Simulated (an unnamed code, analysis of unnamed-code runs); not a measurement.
# A hop of Li in Ge3N4 (P6_3/m), charge +1, part 2 of 5

How high is the barrier when Li changes place in Ge3N4 (P6_3/m)? The case: Li_i hop between interstitial places, charge +1, in a cell of 56 host atoms with 1 Li put in.

unnamed code; plane-wave PAW DFT, PBEsol; nudged elastic band between two relaxed defect structures at fixed charge in a uniform background; PAW set soft_1.

So far: The structure; Relaxation of the start point, charge +1.

## (3) Relaxation of the end point, charge +1

Level of this step: plane-wave PAW DFT, PBEsol; relaxation of all atoms of a defect supercell at fixed charge in a uniform background; PAW set soft_1 (unnamed code).

The end point is relaxed in the same cell and settings, so that the two energies compare. Atoms more than 3.2 Å from the middle of the hop start where the first relaxation left them, the nearer ones on or close to their ideal places, with small random displacements.

qp1.end/input.yaml

```yaml
crystal:
  lattice:
    - [8.05725114, -3.0e-08, 0.0]
    - [-4.02862554, 6.97778418, 0.0]
    - [0.0, 0.0, 12.33860571]
  atoms:
    - { symbol: Ge, position: [0.83148928, 0.23913132, 0.18660624] }
    - { symbol: Ge, position: [0.59251292, 0.83102704, 0.0624526] }
    - { symbol: Ge, position: [0.23758044, 0.40620979, 0.06243744] }
    - { symbol: Ge, position: [0.76181299, 0.59344248, 0.1866443] }
    - { symbol: Ge, position: [0.40764716, 0.16891844, 0.18658026] }
    - { symbol: Ge, position: [0.16819664, 0.76126157, 0.06248241] }
    - { symbol: "N", position: [0.66716004, 0.33431268, 0.18873201] }
    - { symbol: "N", position: [0.33258061, 0.66573607, 0.0640179] }
    - { symbol: "N", position: [0.66924318, 0.97488952, 0.18769273] }
    - { symbol: "N", position: [0.69439425, 0.66994637, 0.06230619] }
    - { symbol: "N", position: [0.97531911, 0.30630602, 0.06230563] }
    - { symbol: "N", position: [0.02447651, 0.69604646, 0.18771625] }
    - { symbol: "N", position: [0.3324772, 0.02511303, 0.06224128] }
    - { symbol: "N", position: [0.30288637, 0.32753562, 0.18769095] }
    - { symbol: Ge, position: [0.83056246, 0.23716216, 0.4375] }
    - { symbol: Ge, position: [0.59213364, 0.83099751, 0.31164609] }
    - { symbol: Ge, position: [0.23716216, 0.4065997, 0.3125] }
    - { symbol: Ge, position: [0.76283784, 0.5934003, 0.4375] }
    - { symbol: Ge, position: [0.4065997, 0.16943754, 0.4375] }
    - { symbol: Ge, position: [0.16833959, 0.76112738, 0.31165757] }
    - { symbol: "N", position: [0.66725677, 0.3346226, 0.44055754] }
    - { symbol: "N", position: [0.33240476, 0.66533315, 0.31606076] }
    - { symbol: "N", position: [0.66961934, 0.97420195, 0.4375] }
    - { symbol: "N", position: [0.69070515, 0.66678326, 0.31229833] }
    - { symbol: "N", position: [0.97420195, 0.30458261, 0.3125] }
    - { symbol: "N", position: [0.02579805, 0.69541739, 0.4375] }
    - { symbol: "N", position: [0.33603976, 0.02464322, 0.3121101] }
    - { symbol: "N", position: [0.30458261, 0.33038066, 0.4375] }
    - { symbol: Ge, position: [0.83149542, 0.23883455, 0.68829342] }
    - { symbol: Ge, position: [0.5934003, 0.83056246, 0.5625] }
    - { symbol: Ge, position: [0.23716216, 0.4065997, 0.5625] }
    - { symbol: Ge, position: [0.7626101, 0.59428156, 0.68828728] }
    - { symbol: Ge, position: [0.40759845, 0.16895804, 0.68832261] }
    - { symbol: Ge, position: [0.16735213, 0.75808664, 0.56352699] }
    - { symbol: "N", position: [0.66738813, 0.33471809, 0.6836362] }
    - { symbol: "N", position: [0.33263255, 0.66519017, 0.55985791] }
    - { symbol: "N", position: [0.6630926, 0.97541545, 0.68784675] }
    - { symbol: "N", position: [0.69541739, 0.66961934, 0.5625] }
    - { symbol: "N", position: [0.97420195, 0.30458261, 0.5625] }
    - { symbol: "N", position: [0.02434404, 0.68927178, 0.68775148] }
    - { symbol: "N", position: [0.33038066, 0.02579805, 0.5625] }
    - { symbol: "N", position: [0.30989019, 0.33388349, 0.68769844] }
    - { symbol: Ge, position: [0.83164686, 0.23875519, 0.93751248] }
    - { symbol: Ge, position: [0.59209064, 0.83109747, 0.81342151] }
    - { symbol: Ge, position: [0.23810807, 0.40663439, 0.81333899] }
    - { symbol: Ge, position: [0.76228074, 0.59386866, 0.93754004] }
    - { symbol: Ge, position: [0.4073056, 0.16899338, 0.93754834] }
    - { symbol: Ge, position: [0.16838775, 0.76082464, 0.81342666] }
    - { symbol: "N", position: [0.66725801, 0.33431706, 0.93578599] }
    - { symbol: "N", position: [0.33269104, 0.66571248, 0.81135418] }
    - { symbol: "N", position: [0.66720292, 0.97493713, 0.93772364] }
    - { symbol: "N", position: [0.69734277, 0.6729068, 0.81223529] }
    - { symbol: "N", position: [0.9753364, 0.30368214, 0.81221222] }
    - { symbol: "N", position: [0.02450834, 0.69358169, 0.93766756] }
    - { symbol: "N", position: [0.33027596, 0.0251336, 0.81226407] }
    - { symbol: "N", position: [0.30563886, 0.33025573, 0.93765658] }
    - { symbol: Li, position: [0.994, 1.0665, 0.4127] }
total_charge: 1
basis:
  ecutwfc: 420
  xc_grid: 2
hamiltonian:
  xc: pbesol
  pseudopotentials: { kind: paw, paw: { folder: soft_1 }, xc_functional: pbe }
kpoints:
  mp_grid: { grid: [1, 1, 1], shift: [0.25, 0.25, 0.25] }
scf:
  occupations: { method: fixed }
  max_iter: 120
output:
  forces: true
relax:
  f_tol: 0.02
  max_steps: 70
  random_displacement: { amplitude: 0.01, seed: 5743 }
```

Run with:

```bash
dft run input.yaml --threads 4 --pin off --max-ram 8478MiB --backend cpu --events-out ev --progress --plain --runs-dir out
```

Numbers of over 12 decimals in the logs are rounded to 6 here.

The program printed:

```text
[...]
Crystal: 57 atoms, lattice volume = 693.698 Å³
Basis set: ecut = 420 eV, 13655 PW (Γ), exchange–correlation on 108×108×180 points (8 copies of the dense FFT grid, shifted against one another)
Bands: 306, of which v1, the nominal top of the filled ones, is band 249 counted from 1 (248 counted from 0)
Symmetry: 1 space group operations
k-points: 1
[...]
SCF iter   1: F=—  HF=-114443.724077 eV  |F-HF|=—  |Δ(HF+E_count)|=         —  Δρ=1.18e-1  dr2=8.75e1  ethr=3.10e-3  ⟨swp⟩=5.0  Hψ=928  notcnv=0  defer=54
[...]
SCF iter  10: F=-114417.878272 eV  HF=-114417.878273 eV  |F-HF|=1.49e-6  |Δ(HF+E_count)|=   1.35e-5  Δρ=1.97e-5  dr2=2.97e-6  ethr=1.81e-9  ⟨swp⟩=2.0  Hψ=1059  notcnv=0
SCF 1 converged in 10 iterations: F = -114417.878272 eV  dr2 = 2.97e-6
[...]
max |Σ_I F_I| component: 7.63e-5 eV/Å
--- Relaxed structure (8 steps of the walk, 7 accepted, 0 SCFs on fresh bases) ---
  F+E_penalty+E_count = -114418.55969275 eV   max|allowed force component| = 1.756e-2 eV/Å
  atoms:
    - { symbol: Ge, position: [0.831315, 0.239891, 0.187237] }
    - { symbol: Ge, position: [0.592047, 0.832030, 0.062157] }
    [... 12 atoms left out ...]
    - { symbol: Ge, position: [0.832387, 0.243046, 0.439135] }
    [... 3 atoms left out ...]
    - { symbol: Ge, position: [0.408996, 0.168597, 0.439194] }
    [... 3 atoms left out ...]
    - { symbol: N, position: [0.686329, 0.975936, 0.437695] }
    [... 1 atom left out ...]
    - { symbol: N, position: [0.974708, 0.291201, 0.313499] }
    - { symbol: N, position: [0.024716, 0.715121, 0.437680] }
    [... 1 atom left out ...]
    - { symbol: N, position: [0.283808, 0.309513, 0.437804] }
    [... 2 atoms left out ...]
    - { symbol: Ge, position: [0.237137, 0.406858, 0.563946] }
    [... 6 atoms left out ...]
    - { symbol: N, position: [0.689216, 0.666566, 0.563385] }
    - { symbol: N, position: [0.975392, 0.312084, 0.563417] }
    [... 17 atoms left out ...]
    - { symbol: Li, position: [0.996229, 1.000055, 0.381632] }
[key lines of the parts left out:]
SCF converged after 7 iterations
Free energy (F): -114418.559693 eV
Fermi energy:    8.703618 eV
```

Elapsed: 98 s, on 4 threads of Intel Xeon Platinum 8259CL at 2.50GHz (Skylake/Cascade Lake), shared host; peak memory 1.4 GiB; 4.9 min of CPU time.

The steps of the relaxation:

```csv
step,energy less that of the first step (eV),largest force component (eV/Å)
1,0.0000,2.0997
2,-0.5354,0.7495
3,-0.6384,0.2983
4,-0.6678,0.1865
5,-0.6710,0.1960
6,-0.6804,0.0415
7,-0.6798,0.0722
8,-0.6814,0.0176
```

Relaxation step 7 was tried and not accepted.

The atoms that moved most (Å, from the sites as typed, ahead of the random displacement):

```
atom      dx      dy      dz  length
Li57   0.286  -0.464  -0.383   0.666
 N24   0.078   0.148   0.013   0.168
 N28  -0.083  -0.146   0.004   0.168
 N26  -0.088   0.138   0.002   0.163
 N27  -0.136   0.009   0.016   0.137
 N23   0.128   0.012   0.002   0.128
 N25   0.058  -0.093   0.012   0.111
 N40  -0.033   0.058   0.000   0.067
```

Neighbours of Li57 at the end:

| atom | distance (Å) |
| --- | --- |
| N23 | 2.503 |
| N28 | 2.508 |
| N26 | 2.516 |
| N24 | 2.556 |
| N25 | 2.578 |
| N27 | 2.647 |
| Ge18 | 2.938 |
| Ge15 | 2.943 |
| Ge16 | 2.975 |
| Ge19 | 2.982 |
| Ge17 | 2.991 |

Numbers from this step:

```yaml
free_energy: -114418.5597 eV
r_m_s_move_of_the_farther_half_of_the_atoms: 0.02110 Å
largest_move_from_the_ideal_geometry_of_this_structure_a_common_shift_of_the_far_atoms_taken_out: 0.6780 Å
```

The relaxation gained 0.681 eV and ended with a largest force component of 0.018 eV/Å. The end lies within 1 meV of the start.

(Part 2 of 5 ends here.)

[Logs are printed without paths, hosts, clocks, repeated set-up lines and the standing remarks that a program may print on its own settings, such as how far it seeks lower states.]

[Hosts, paths, dates, database ids (printed as entryN), source tags and the programs' standing remarks are cut or masked in the printed files.]
